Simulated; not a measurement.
# BAs (F-43m): free strain along [001] against strain, fitted and tested on a withheld row

System: BAs (F-43m), 1 B and 1 As in the cell. From the study “BAs (F-43m): modes against uniaxial strain along [110]”.

Method: DFT PBE, scalar-relativistic, plane waves, PAW; PAW set soft_1. Settings shared by all rows: cutoff 420 eV. Only the zone centre was solved, so an instability at another wavevector cannot show here.

Stress is positive in compression; energies are extrapolated to zero smearing, and E0 is that at rest; the edges not held and the atoms are relaxed in each cell.

The table, with one value held back:

| strain (%) | free strain along [001] (%) |
| --- | --- |
| -4 | 0.923 |
| -3 | ? |
| -2 | 0.464 |
| -1 | 0.232 |
| 0 | 0.000 |
| 1 | -0.233 |
| 2 | -0.470 |
| 3 | -0.707 |
| 4 | -0.945 |

Fit the rows given and predict the free strain along [001] at strain = -3 %.

**Law.** A free edge answers a strain in proportion at first, so a cubic holds the ratio and its change. In symbols, y = c0 + c1 x + c2 x² + c3 x³, both in %, with free strain along [001] in %.

**Fit.** Least squares on 8 rows gives c0 = -3.5999e-5, c1 = -0.23329, c2 = -6.9498e-4 and c3 = -1.5284e-5.

| strain (%) | computed | fit | computed − fit |
| --- | --- | --- | --- |
| -4 | 0.923 | 0.9230 | 0.0000 |
| -2 | 0.464 | 0.4639 | 0.0001 |
| -1 | 0.232 | 0.2326 | -0.0006 |
| 0 | 0.000 | 0.0000 | 0.0000 |
| 1 | -0.233 | -0.2340 | 0.0010 |
| 2 | -0.470 | -0.4695 | -0.0005 |
| 3 | -0.707 | -0.7066 | -0.0004 |
| 4 | -0.945 | -0.9453 | 0.0003 |

At zero strain the ratio is −c1 = 0.233, the Poisson ratio for this pair of directions.

**Prediction.** At strain = -3 % the law predicts 0.6940 %. The computed value is 0.694 %, within one unit of its last digit of the prediction. The row lies between fitted rows, so this is an interpolation. The miss is of the size of the rounding of the printed values.

Wall times in the study that this comes from, which may hold more runs than are used here (PBE, BAs, 2 atoms, cutoff 420 eV), all on 4 threads of Arm Neoverse V2, shared host:

| run | k-mesh | runs | wall time |
| --- | --- | --- | --- |
| cell relaxation | 10×10×10 | 1 | 2.1 s |
| cell relaxation | 12×12×12 | 9 | 2.5 to 12 s each |
| DFPT phonons | 12×12×12 | 9 | 15 to 19 s each |

[Hosts, paths, dates, database ids (printed as entryN), source tags and the programs' standing remarks are cut or masked in the printed files.]
